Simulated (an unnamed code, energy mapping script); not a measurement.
# CrB2: energy mapping under PBEsol, part 2 of 2

Aim: the exchange couplings of CrB2 from the energies of a few collinear orders, and the ordering temperature that they give.

PBEsol; plane waves, collinear spin, no spin–orbit coupling.

So far. Step 6 (Order 5: parallel, cell C of 6 atoms): The run ends ferromagnetic. For each magnetic atom its energy differs from the parallel run of the first cell by -0.23 meV, an error that one common reference would have brought in. Step 7 (Compensated +− start in cell C (6 atoms)): The run ends antiferromagnetic, 39.51 meV a magnetic atom below the parallel order of its cell (energies taken at zero occupation width, not the printed F).

In doubt: warnings of the run leave room for a lower electronic state (steps 9, 11), so energies may not be the lowest and differences between runs may mislead.

### Step 8. Order 7: parallel, cell D of 9 atoms

The parallel order again, as the reference for this cell.

File input.yaml:

```yaml
crystal:
  lattice:
    - [1.485, -2.572095449, -3.07]
    - [-2.97, 0.0, -3.07]
    - [1.485, 2.572095449, -3.07]
  atoms:
    - { symbol: Cr, position: [0.666666667, 0.666666667, 0.666666667], spin: 2.5 }
    - { symbol: Cr, position: [0.333333333, 0.333333333, 0.333333333], spin: 2.5 }
    - { symbol: Cr, position: [0.0, 0.0, 0.0], spin: 2.5 }
    - { symbol: B, position: [0.166666666, 0.5, 0.833333333] }
    - { symbol: B, position: [0.833333333, 0.166666667, 0.5] }
    - { symbol: B, position: [0.5, 0.833333334, 0.166666667] }
    - { symbol: B, position: [0.5, 0.166666666, 0.833333333] }
    - { symbol: B, position: [0.166666667, 0.833333333, 0.5] }
    - { symbol: B, position: [0.833333334, 0.5, 0.166666667] }
magnetization:
  spin_polarized: true
kpoints:
  mp_grid: { grid: [10, 10, 10] }
hamiltonian:
  xc: pbesol
scf:
  occupations: { method: fermi_dirac, width: 0.1 }
output:
  eigenvalues: true
```

Started as:

```console
dft run input.yaml --threads 4 --pin off --max-ram 8192MiB --backend cpu --events-out ev --progress --plain --runs-dir out
```

Numbers of over 12 decimals in the logs are rounded to 6 here.

Log:

```text
[...]
Crystal: 9 atoms, lattice volume = 70.356 Å³
Basis set: ecut = 420 eV, 1379 PW (Γ)
Bands: 43, of which v1, the nominal top of the filled ones, is band 30 counted from 1 (29 counted from 0)
Symmetry: 36 space group operations
[...]
k-points: 116 of 1000
[...]
Starting moments: Σ|m| = 7.5 μB on 3 of 9 sites
[...]
k-point 0 ↑: bands = [... 26 lower, 13.6037, 15.9688, 15.9688, 16.1801, 16.1801, 17.4006, 17.4006, 17.4006, ... 9 higher]
  k-point 1 ↑: bands = [... 26 lower, 13.6122, 15.9284, 16.1131, 16.1557, 16.2057, 16.9621, 17.3124, 17.3934, ... 9 higher]
  k-point 2 ↑: bands = [... 26 lower, 13.6256, 15.7847, 15.9886, 16.2245, 16.4488, 16.6637, 17.1070, 17.3340, ... 9 higher]
  k-point 115 ↓: bands = [... 26 lower, 15.4590, 15.4590, 15.6405, 15.6405, 17.2309, 17.2309, 17.2309, 17.2309, ... 9 higher]
[key lines of the parts left out:]
SCF converged after 12 iterations
Magnetization: 3.2398 μB (31.6199 up, 28.3801 down)
Free energy (F): -10966.906214 eV
Fermi energy:    16.408733 eV
```

The job ended after 42 s (4 threads of Arm Neoverse N1, shared host; peak memory 0.78 GiB; 2.7 min of CPU time).

The run ends ferromagnetic. For each magnetic atom its energy differs from the parallel run of the first cell by -0.02 meV, an error that one common reference would have brought in.

### Step 9. Order 8: uncompensated ++−, cell D of 9 atoms

This order reverses 4 of the 6 neighbours at 2.97 Å, 1.33 of the 2 neighbours at 3.07 Å and 4 of the 12 neighbours at 4.27 Å, counted for an average magnetic atom.

input.yaml: that of step 8 with these lines changed.

```diff
@@ -8,3 +8,3 @@
     - { symbol: Cr, position: [0.333333333, 0.333333333, 0.333333333], spin: 2.5 }
-    - { symbol: Cr, position: [0.0, 0.0, 0.0], spin: 2.5 }
+    - { symbol: Cr, position: [0.0, 0.0, 0.0], spin: -2.5 }
     - { symbol: B, position: [0.166666666, 0.5, 0.833333333] }
```

Log:

```text
[...]
Crystal: 9 atoms, lattice volume = 70.356 Å³
Basis set: ecut = 420 eV, 1379 PW (Γ)
Bands: 43, of which v1, the nominal top of the filled ones, is band 30 counted from 1 (29 counted from 0)
Symmetry: 12 space group operations
[...]
k-points: 116 of 1000
[...]
Starting moments: Σ|m| = 7.5 μB on 3 of 9 sites
[...]
k-point 0 ↑: bands = [... 26 lower, 13.6248, 16.2120, 16.2120, 16.2685, 17.1675, 17.4971, 17.4971, 17.8816, ... 9 higher]
  k-point 1 ↑: bands = [... 26 lower, 13.7087, 16.1718, 16.2664, 16.3411, 17.1254, 17.2748, 17.4562, 17.8029, ... 9 higher]
  k-point 2 ↑: bands = [... 26 lower, 13.8143, 16.0277, 16.1711, 16.6328, 16.8324, 17.2534, 17.3231, 17.5929, ... 9 higher]
  k-point 115 ↓: bands = [... 26 lower, 15.1832, 15.1832, 15.4790, 15.4790, 15.8745, 16.7015, 16.7015, 17.1763, ... 9 higher]
[key lines of the parts left out:]
SCF converged after 15 iterations
Magnetization: 0.7207 μB (30.3604 up, 29.6396 down)
Free energy (F): -10966.866377 eV
Fermi energy:    16.469076 eV
```

It took 2.8 min on 4 threads; peak memory 2.1 GiB; 11 min of CPU time.

The run ends ferrimagnetic, 12.18 meV a magnetic atom above the parallel order of its cell (energies taken at zero occupation width, not the printed F).

### Step 10. Run 9 (parallel; cell E, 9 atoms)

A new cell needs its own zero of energy.

This run holds the same structure in another cell (a 4.272 → 2.970 Å, b 4.272 → 2.970 Å, c 4.272 → 9.210 Å, α 74.0 → 90.0°, β 74.0 → 90.0°, γ 74.0 → 120.0°).

File input.yaml:

```yaml
crystal:
  lattice:
    - [2.97, 0.0, 0.0]
    - [-1.485, 2.572095449, 0.0]
    - [0.0, 0.0, 9.21]
  atoms:
    - { symbol: Cr, position: [0.0, 0.0, 0.0], spin: 2.5 }
    - { symbol: Cr, position: [0.0, 0.0, 0.333333333], spin: 2.5 }
    - { symbol: Cr, position: [0.0, 0.0, 0.666666667], spin: 2.5 }
    - { symbol: B, position: [0.333333333, 0.666666667, 0.166666667] }
    - { symbol: B, position: [0.333333333, 0.666666667, 0.5] }
    - { symbol: B, position: [0.333333333, 0.666666667, 0.833333333] }
    - { symbol: B, position: [0.666666667, 0.333333333, 0.166666667] }
    - { symbol: B, position: [0.666666667, 0.333333333, 0.5] }
    - { symbol: B, position: [0.666666667, 0.333333333, 0.833333333] }
magnetization:
  spin_polarized: true
kpoints:
  mp_grid: { grid: [15, 15, 5] }
hamiltonian:
  xc: pbesol
scf:
  occupations: { method: fermi_dirac, width: 0.1 }
output:
  eigenvalues: true
```

Log:

```text
[...]
Crystal: 9 atoms, lattice volume = 70.356 Å³
Basis set: ecut = 420 eV, 1363 PW (Γ)
Bands: 43, of which v1, the nominal top of the filled ones, is band 30 counted from 1 (29 counted from 0)
Symmetry: 72 space group operations
[...]
k-points: 81 of 1125
[...]
Starting moments: Σ|m| = 7.5 μB on 3 of 9 sites
[...]
k-point 0 ↑: bands = [... 26 lower, 14.6930, 14.6930, 14.6930, 15.4717, 15.4717, 15.9709, 15.9709, 16.7053, ... 9 higher]
  k-point 1 ↑: bands = [... 26 lower, 14.4969, 14.9678, 14.9678, 15.1627, 15.7028, 15.8725, 15.8725, 16.1139, ... 9 higher]
  k-point 2 ↑: bands = [... 26 lower, 14.6519, 14.7979, 15.2924, 15.2924, 15.5926, 15.5926, 15.6184, 15.6184, ... 9 higher]
  k-point 80 ↓: bands = [... 26 lower, 13.5133, 17.0419, 17.0419, 17.3549, 17.4223, 17.4223, 17.4625, 17.8136, ... 9 higher]
[key lines of the parts left out:]
SCF converged after 12 iterations
Magnetization: 3.2160 μB (31.6080 up, 28.3920 down)
Free energy (F): -10966.906226 eV
Fermi energy:    16.408367 eV
```

Wall time 27 s (4 threads); peak memory 0.66 GiB.

The run ends ferromagnetic. For each magnetic atom its energy differs from the parallel run of the first cell by 0.01 meV, an error that one common reference would have brought in.

### Step 11. Order 10: uncompensated ++−, cell E of 9 atoms

This order reverses 0 of the 6 neighbours at 2.97 Å, 1.33 of the 2 neighbours at 3.07 Å and 8 of the 12 neighbours at 4.27 Å, counted for an average magnetic atom.

input.yaml: that of step 10 with these lines changed.

```diff
@@ -8,3 +8,3 @@
     - { symbol: Cr, position: [0.0, 0.0, 0.333333333], spin: 2.5 }
-    - { symbol: Cr, position: [0.0, 0.0, 0.666666667], spin: 2.5 }
+    - { symbol: Cr, position: [0.0, 0.0, 0.666666667], spin: -2.5 }
     - { symbol: B, position: [0.333333333, 0.666666667, 0.166666667] }
```

Log:

```text
[...]
Crystal: 9 atoms, lattice volume = 70.356 Å³
Basis set: ecut = 420 eV, 1363 PW (Γ)
Bands: 43, of which v1, the nominal top of the filled ones, is band 30 counted from 1 (29 counted from 0)
Symmetry: 24 space group operations
[...]
k-points: 81 of 1125
[...]
Starting moments: Σ|m| = 7.5 μB on 3 of 9 sites
[...]
k-point 0 ↑: bands = [... 26 lower, 14.6531, 15.0441, 15.0441, 15.4834, 16.3893, 16.3893, 16.5257, 16.7059, ... 9 higher]
  k-point 1 ↑: bands = [... 26 lower, 14.5841, 15.1745, 15.1745, 15.3643, 16.2386, 16.2386, 16.3048, 16.3048, ... 9 higher]
  k-point 2 ↑: bands = [... 26 lower, 14.9692, 15.1002, 15.3801, 15.3801, 15.6576, 15.6576, 16.1368, 16.1368, ... 9 higher]
  k-point 80 ↓: bands = [... 26 lower, 13.3472, 15.9751, 16.6116, 16.6116, 17.1657, 17.1657, 17.2511, 17.5216, ... 9 higher]
[key lines of the parts left out:]
SCF converged after 15 iterations
Magnetization: 0.6456 μB (30.3228 up, 29.6772 down)
Free energy (F): -10966.874515 eV
Fermi energy:    16.404544 eV
```

Run time: 28 s. Hardware: 4 threads; peak memory 0.67 GiB; 1.8 min of CPU time.

The run ends ferrimagnetic, 14.75 meV a magnetic atom above the parallel order of its cell (energies taken at zero occupation width, not the printed F).

### Step 12. The fit

Each energy difference is a sum of couplings weighted by the pairs that the order reverses. A few near shells are fitted to the differences by least squares. Energies are those extrapolated to zero occupation width, not the free energies F.

The orders that converged (zero: parallel moments in the same cell):

```
                      order  atoms  energy (meV a magnetic atom)  moments (μB)  moments kept as typed  opposed neighbours at 2.97, 3.07, 4.27 Å
         parallel in cell A      6                          0.00          1.01                    yes                                   0, 0, 0
   compensated +− in cell A      6                         11.77          1.11                    yes                                   4, 2, 4
         parallel in cell B      6                          0.00          1.01                    yes                                   0, 0, 0
   compensated +− in cell B      6                         26.72          1.14                    yes                                  0, 2, 12
         parallel in cell C      6                          0.00          1.02                    yes                                   0, 0, 0
   compensated +− in cell C      6                        -39.51          1.15                    yes                                   4, 0, 8
         parallel in cell D      9                          0.00          1.01                    yes                                   0, 0, 0
uncompensated ++− in cell D      9                         12.18  0.83 to 1.00                    yes                                4, 1.33, 4
         parallel in cell E      9                          0.00          1.01                    yes                                   0, 0, 0
uncompensated ++− in cell E      9                         14.75  0.96 to 1.31                    yes                                0, 1.33, 8
```

Fitted to E = −Σ J e·e over ordered pairs of unit vectors (J > 0 favours parallel moments):

```
 pair  distance (Å)  neighbours  J (meV)
Cr–Cr          2.97           6    -1.40
Cr–Cr          3.07           2     11.2
Cr–Cr          4.27          12   -0.812
Cr–Cr          5.14           6    -1.92
```

Adding the shell at 6.14 Å gives -1.1, 11, -0.77, -2.3 and -1.2 meV and a mean-field temperature of 233 K, an exact solve that tests nothing.

Limits of this fit: moments change by up to 30 % between orders; near shells that these orders cannot separate enter the values.

In mean field these couplings order at 250 K, at q = (0.00, 0.50, 0.00) in fractions of the conventional cell's reciprocal vectors, and give a Curie–Weiss temperature of -56.0 K.

### Step 13. Finite temperature

Mean field ignores fluctuations and overstates the ordering temperature, so the model is also sampled. The heat capacity peaks where order sets in.

Classical unit spins with these couplings on 8×8×4 copies of a cell that holds the lowest order (512 spins), heat-bath sweeps, cooled from random directions, 1412 sweeps to settle and 4238 measured at each temperature, averaged over 4 runs.

```
T (K)  order along the lowest pattern  net moment  heat capacity (k_B a spin)
 30.0                            0.31        0.01                        1.03
 51.2                            0.34        0.02                        1.07
 83.2                            0.24        0.02                        1.22
  104                            0.33        0.02                        1.36
  126                            0.26        0.03                        1.76
  158                            0.17        0.03                        1.19
  179                            0.13        0.03                        0.87
  200                            0.10        0.03                        0.66
  221                            0.09        0.03                        0.53
  253                            0.08        0.03                        0.41
  275                            0.07        0.03                        0.36
```

The smoothed heat capacity peaks at 130 K. The order column follows one pattern alone; equivalent domains or another pattern share the rest.

### Step 14. Against another level

The first set of orders, under PBE, took 33 min of CPU time summed over its finished orders (seed run apart), these 31 min.

```
                           quantity  this set  first set
                   J at 2.97 Å, meV     -1.40     -0.940
                   J at 3.07 Å, meV      11.2       11.7
                   J at 4.27 Å, meV    -0.812     -0.803
                   J at 5.14 Å, meV     -1.92      -3.16
ordering temperature, mean field, K       250        270
 heat-capacity peak, Monte Carlo, K       130        136
```

The coupling that led in the first set goes from 11.7 to 11.2 meV.

### Step 15. Summary of results

| Item | Value |
| --- | --- |
| lowest order tried | compensated +− in cell C |
| largest fitted value (a combination of shells), Cr–Cr at 3.07 Å | 11.2 meV |
| ordering temperature, mean field | 250 K |
| heat-capacity peak, Monte Carlo | 130 K |

What this shows: Of the orders tried, CrB2 prefers the order “compensated +− in cell C” under PBEsol, with 4 of 6 neighbours at 2.97 Å, 0 of 2 neighbours at 3.07 Å and 8 of 12 neighbours at 4.27 Å opposed, and the heat capacity of the fitted model peaks near 130 K (Monte Carlo, classical spins). The coupling at 3.07 Å is 0.96 times that of the first set, at 0.93 times the CPU time. The largest fitted coupling is the Cr–Cr pair at 3.07 Å, ferromagnetic at 11 meV. The orders also reverse pairs at 5.94 Å, which are not fitted, so the fitted values hold their part too. With 5 differences for 4 couplings the fit misses by 2.1 meV at most, which is not small: farther shells, terms beyond the Heisenberg form or the mesh can cause that. In the fitted orders moments change by up to 30 % against the parallel run of the same cell, so a model of fixed spins is doubtful here. Every order is gapless on its mesh at this level. In a metal exchange reaches farther, and a short model of fixed moments is less apt. Monte Carlo puts the peak at 0.52 of the mean-field temperature, since mean field leaves out fluctuations. In tests on simple cubic and body-centred models such peaks lay 5 to 6 % under the bulk value. On cooling, the order along the one computed pattern stays at or under 0.43: the model settles in an equivalent domain, a degenerate mixture or another order.

Calculation against experiment:

| quantity | measured | PBEsol, Monte Carlo |
| --- | --- | --- |
| ordering temperature (spin model) (K) | 88.5 | 130 (+47.0 %) |

Measured values from arxiv:1412.1629 (2014).

Verdict: The ordering temperature is off by +47.0 %. No cell relaxation is part of this session.

[Logs and program files are shortened in this print: banners, set-up blocks, solver, clock and traceback lines can be left out without a mark of their own.]

[Logs are printed without paths, hosts, clocks, repeated set-up lines and the standing remarks that a program may print on its own settings, such as how far it seeks lower states.]

[Hosts, paths, dates, database ids (printed as entryN), source tags and the programs' standing remarks are cut or masked in the printed files.]

[Where a cell is said to come from a database of computed structures, the database is the Materials Project.]
